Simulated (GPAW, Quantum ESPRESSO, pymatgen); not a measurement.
# VPt3: relaxed cells against the measured structure

A determination of VPt3 (Metallurgical Transactions 4 455 1973; from the Crystallography Open Database) has the symmetry Pm-3m by its coordinates and, in the standard setting, a = 3.8790 Å; the temperature isn't stated. Of 1 other database entry left by a screen for date, conditions and known doubts (one for each paper, copies merged, outliers from papers on other subjects dropped), 1 agrees within 0.3 % on the edges; its volume differs by -0.7 %. The database also has entries of this formula in I4/mmm, which weren't examined. The calculations give a static lattice, without the thermal and zero-point expansion that the measured cell holds, so a cell somewhat smaller than measured can be the better one. How near does each level of theory come, and at what cost?

Main program and level: Quantum ESPRESSO 7.5; plane-wave DFT, scalar-relativistic, without spin-orbit coupling; levels PBEsol, LDA, vdW-DF-cx, rVV10, rev-vdW-DF2 and PBEsol-D3(BJ), program as each step says.

Most raw output is cut from this account.

## (1) The structure

The structure is cubic, space group Pm-3m (No. 221). The conventional cell has a = 3.879 Å, b = 3.879 Å, c = 3.879 Å, α = 90.00°, β = 90.00°, γ = 90.00°. Nearest to V lie 12 Pt at 2.74 Å. Pt has 4 V at 2.74 Å and 8 Pt at 2.74 Å nearest. Farther neighbours are not listed.

## (2) PBEsol, the base run (Quantum ESPRESSO, GBRV 1.5 ultrasoft)

The work starts with PBEsol at the base settings of this series. The cutoff is 544 eV.

pw.in reads:

```
&control
  calculation = 'vc-relax'
  pseudo_dir = './'
  outdir = './tmp'
  disk_io = 'none'
  tstress = .true.
  tprnfor = .true.
  forc_conv_thr = 3.89e-04
  etot_conv_thr = 1.0e-4
  nstep = 60
/
&system
  ibrav = 0
  nat = 4
  ntyp = 2
  ecutwfc = 40
  ecutrho = 240
  occupations = 'smearing'
  smearing = 'fd'
  degauss = 0.00367
  nspin = 2
  starting_magnetization(1) = 0.40
/
&electrons
  conv_thr = 2.0e-08
  mixing_beta = 0.4
  electron_maxstep = 120
/
&ions
/
&cell
  press_conv_thr = 0.15
/
ATOMIC_SPECIES
  V 50.941 v_pbesol_v1.4.uspp.F.UPF
  Pt 195.084 pt_pbesol_v1.4.uspp.F.UPF
CELL_PARAMETERS angstrom
  3.87900000 0.00000000 0.00000000
  0.00000000 3.87900000 0.00000000
  0.00000000 0.00000000 3.87900000
ATOMIC_POSITIONS crystal
  V 0.00000000 0.00000000 0.00000000
  Pt 0.00000000 0.50000000 0.50000000
  Pt 0.50000000 0.00000000 0.50000000
  Pt 0.50000000 0.50000000 0.00000000
K_POINTS automatic
  9 9 9 0 0 0
```

Run with:

```console
$ OMP_NUM_THREADS=1 mpirun -n 4 pw.x -nk 4 -in pw.in > pw.x.log
```

The job ended after 1.9 min (4 MPI ranks of Arm Neoverse V1, shared host; peak memory 0.45 GiB).

Relaxation path:

| step | energy less that of the first step (eV) | largest force (eV/Å) | volume (Å³) |
| --- | --- | --- | --- |
| 1 | 0.0000 | 0.0000 | 58.37 |
| 2 | -0.0059 | 0.0000 | 57.42 |
| 3 | -0.0069 | 0.0000 | 57.69 |
| 4 | -0.0069 | 0.0000 | 57.68 |
| 5 | -0.0034 | 0.0000 | 57.68 |

| conventional cell, symmetrised | before | after | change |
| --- | --- | --- | --- |
| a (Å) | 3.879 | 3.864 | -0.4 % |
| b (Å) | 3.879 | 3.864 | -0.4 % |
| c (Å) | 3.879 | 3.864 | -0.4 % |
| volume (Å³/atom) | 14.59 | 14.42 | -1.2 % |

The relaxed structure:

```xyz
4
Lattice="3.8637 0.0000 0.0000 0.0000 3.8637 0.0000 0.0000 0.0000 3.8637" Properties=species:S:1:pos:R:3 pbc="T T T"
V     0.0000    0.0000    0.0000
Pt    0.0000    1.9319    1.9319
Pt    1.9319    0.0000    1.9319
Pt    1.9319    1.9319    0.0000
```

Quantum ESPRESSO ends a cell relaxation with one calculation on a basis chosen anew, whose energy isn't comparable with those of the walk. The program keeps the symmetry of the start, so no distortion to lower symmetry was tested.

Conventional cell: a = 3.8637 Å (-0.39 %); volume 14.420 Å³ an atom; total moment 1.26 μB a primitive cell.

PBEsol: volume error -1.2 %.

## (3) LDA

LDA binds too strongly as a rule, so it should give a small cell.

pw.in, as its differences from that of step 2:

```diff
@@ -34,4 +34,4 @@
 ATOMIC_SPECIES
-  V 50.941 v_pbesol_v1.4.uspp.F.UPF
-  Pt 195.084 pt_pbesol_v1.4.uspp.F.UPF
+  V 50.941 v_lda_v1.4.uspp.F.UPF
+  Pt 195.084 pt_lda_v1.4.uspp.F.UPF
 CELL_PARAMETERS angstrom
```

Wall time 2 min (4 MPI ranks); peak memory 0.45 GiB.

Conventional cell: a = 3.8382 Å (-1.05 %); volume 14.136 Å³ an atom; total moment 1.25 μB a primitive cell.

LDA: volume error -3.1 %, against -1.2 % for PBEsol; the edges move by 0.66 % at most.

## (4) vdW-DF-cx

vdW-DF-cx is a nonlocal functional that holds dispersion in the density itself; it runs on the PBE potentials.

pw.in, as its differences from that of step 3:

```diff
@@ -20,2 +20,3 @@
   degauss = 0.00367
+  input_dft = 'vdw-df-cx'
   nspin = 2
@@ -34,4 +35,4 @@
 ATOMIC_SPECIES
-  V 50.941 v_lda_v1.4.uspp.F.UPF
-  Pt 195.084 pt_lda_v1.4.uspp.F.UPF
+  V 50.941 v_pbe_v1.4.uspp.F.UPF
+  Pt 195.084 pt_pbe_v1.4.uspp.F.UPF
 CELL_PARAMETERS angstrom
```

The job ended after 2.4 min (4 MPI ranks; peak memory 0.58 GiB).

Conventional cell: a = 3.8704 Å (-0.22 %); volume 14.494 Å³ an atom; total moment 1.26 μB a primitive cell.

vdW-DF-cx: volume error -0.7 %, against -1.2 % for PBEsol; the edges move by 0.17 % at most.

## (5) rVV10

rVV10 joins a stiff exchange to a nonlocal correlation term; it runs on the PBE potentials.

pw.in, as its differences from that of step 4:

```diff
@@ -20,3 +20,3 @@
   degauss = 0.00367
-  input_dft = 'vdw-df-cx'
+  input_dft = 'rvv10'
   nspin = 2
```

Run time: 2.6 min. Hardware: 4 MPI ranks; peak memory 0.56 GiB.

Conventional cell: a = 3.9449 Å (+1.70 %); volume 15.348 Å³ an atom; total moment 1.25 μB a primitive cell.

rVV10: volume error +5.2 %, against -1.2 % for PBEsol; the edges move by 2.10 % at most.

## (6) rev-vdW-DF2

rev-vdW-DF2 pairs the second vdW-DF kernel with a softer exchange; it runs on the PBE potentials.

pw.in, as its differences from that of step 5:

```diff
@@ -20,3 +20,3 @@
   degauss = 0.00367
-  input_dft = 'rvv10'
+  input_dft = 'vdw-df2-b86r'
   nspin = 2
```

Elapsed: 2.2 min, on 4 MPI ranks; peak memory 0.59 GiB.

Conventional cell: a = 3.8914 Å (+0.32 %); volume 14.732 Å³ an atom; total moment 1.25 μB a primitive cell.

rev-vdW-DF2: volume error +1.0 %, against -1.2 % for PBEsol; the edges move by 0.72 % at most.

## (7) PBEsol (QE, PseudoDojo)

Quantum ESPRESSO runs PBEsol again with another set of potentials, PseudoDojo 0.4.1 norm-conserving, and a cutoff of 1143 eV that wasn't tested.

pw.in, as its differences from that of step 6:

```diff
@@ -15,4 +15,4 @@
   ntyp = 2
-  ecutwfc = 40
-  ecutrho = 240
+  ecutwfc = 84
+  ecutrho = 336
   occupations = 'smearing'
@@ -20,3 +20,2 @@
   degauss = 0.00367
-  input_dft = 'vdw-df2-b86r'
   nspin = 2
@@ -35,4 +34,4 @@
 ATOMIC_SPECIES
-  V 50.941 v_pbe_v1.4.uspp.F.UPF
-  Pt 195.084 pt_pbe_v1.4.uspp.F.UPF
+  V 50.941 V.upf
+  Pt 195.084 Pt.upf
 CELL_PARAMETERS angstrom
```

It took 6.4 min on 4 MPI ranks; peak memory 0.64 GiB.

Conventional cell: a = 3.8685 Å (-0.27 %); volume 14.474 Å³ an atom; total moment 1.27 μB a primitive cell.

PBEsol (QE, PseudoDojo): volume error -0.8 %, against -1.2 % for PBEsol; the edges move by 0.12 % at most.

## (8) PBEsol-D3(BJ)

Semilocal functionals miss long-range dispersion, so an attractive term is added, which should shrink the cell.

pw.in, as its differences from that of step 7:

```diff
@@ -15,4 +15,4 @@
   ntyp = 2
-  ecutwfc = 84
-  ecutrho = 336
+  ecutwfc = 40
+  ecutrho = 240
   occupations = 'smearing'
@@ -20,2 +20,5 @@
   degauss = 0.00367
+  vdw_corr = 'dft-d3'
+  dftd3_version = 4
+  dftd3_threebody = .false.
   nspin = 2
@@ -34,4 +37,4 @@
 ATOMIC_SPECIES
-  V 50.941 V.upf
-  Pt 195.084 Pt.upf
+  V 50.941 v_pbesol_v1.4.uspp.F.UPF
+  Pt 195.084 pt_pbesol_v1.4.uspp.F.UPF
 CELL_PARAMETERS angstrom
```

Wall time 2.1 min (4 MPI ranks); peak memory 0.48 GiB.

Conventional cell: a = 3.8264 Å (-1.36 %); volume 14.006 Å³ an atom; total moment 1.27 μB a primitive cell.

PBEsol-D3(BJ): volume error -4.0 %, against -1.2 % for PBEsol; the edges move by 0.97 % at most.

## (9) All runs together

| run | Δa (%) | ΔV (%) | wall time |
| --- | --- | --- | --- |
| PBEsol | -0.39 | -1.2 | 1.9 min |
| LDA | -1.05 | -3.1 | 2 min |
| vdW-DF-cx | -0.22 | -0.7 | 2.4 min |
| rVV10 | +1.70 | +5.2 | 2.6 min |
| rev-vdW-DF2 | +0.32 | +1.0 | 2.2 min |
| PBEsol (QE, PseudoDojo) | -0.27 | -0.8 | 6.4 min |
| PBEsol-D3(BJ) | -1.36 | -4.0 | 2.1 min |

Quantum ESPRESSO times are on 4 MPI ranks of Arm Neoverse V1, shared host.

## (10) What came out

| Property | Result |
| --- | --- |
| measured volume | 14.591 Å³ an atom |
| range over the levels shown, base settings | -4.0 to +5.2 % |
| a, vdW-DF-cx | 3.8704 Å (measured 3.8790 Å) |

In words: Among the levels shown here at base settings, second runs of a level in another program or with other potentials apart, nearest the measured volume is vdW-DF-cx (-0.7 %) and furthest rVV10 (+5.2 %). Thermal and zero-point motion add to the measured volume, from a few tenths of a percent in stiff or open networks to a few percent in soft salts, soft metals and crystals of the lightest elements, and a static lattice lacks it, so the fair target lies somewhat below the measured value, by an amount that wasn't calculated. The other entries differ from the reference by up to 0.7 % in volume. The order among levels that lie close together is therefore not settled, and convergence was looked at for the base level at most. PBEsol adds 1.9 points of volume to LDA, and both lie below the measurement. Dispersion changes the volume by -2.8 points in PBEsol-D3(BJ). PBEsol (QE, PseudoDojo) lands +0.4 points from the PBEsol run with GBRV potentials; its own cutoff and mesh weren't tested. All magnetic runs start ferromagnetic and no other order was tried. Where the real compound is an antiferromagnet or a paramagnet, as most 3d oxides, halides and chalcogenides are, the errors mix the functional with the wrong order and are no fair test of it. No run shown here has spin-orbit coupling, which can matter for elements this heavy. Among the Quantum ESPRESSO levels shown, wall times run from 1.9 min (PBEsol) to 2.6 min (rVV10); they depend on the number of relaxation steps and on a shared host as well as on the functional. The series held 9 more runs that this account leaves out, of which 2 used unsound settings on purpose. Their results may lie outside the ranges given here.

[Logs are printed without paths, hosts, clocks, repeated set-up lines and the standing remarks that a program may print on its own settings, such as how far it seeks lower states.]

[Hosts, paths, dates, database ids (printed as entryN), source tags and the programs' standing remarks are cut or masked in the printed files.]

[Quantum ESPRESSO's closing line is left out.]
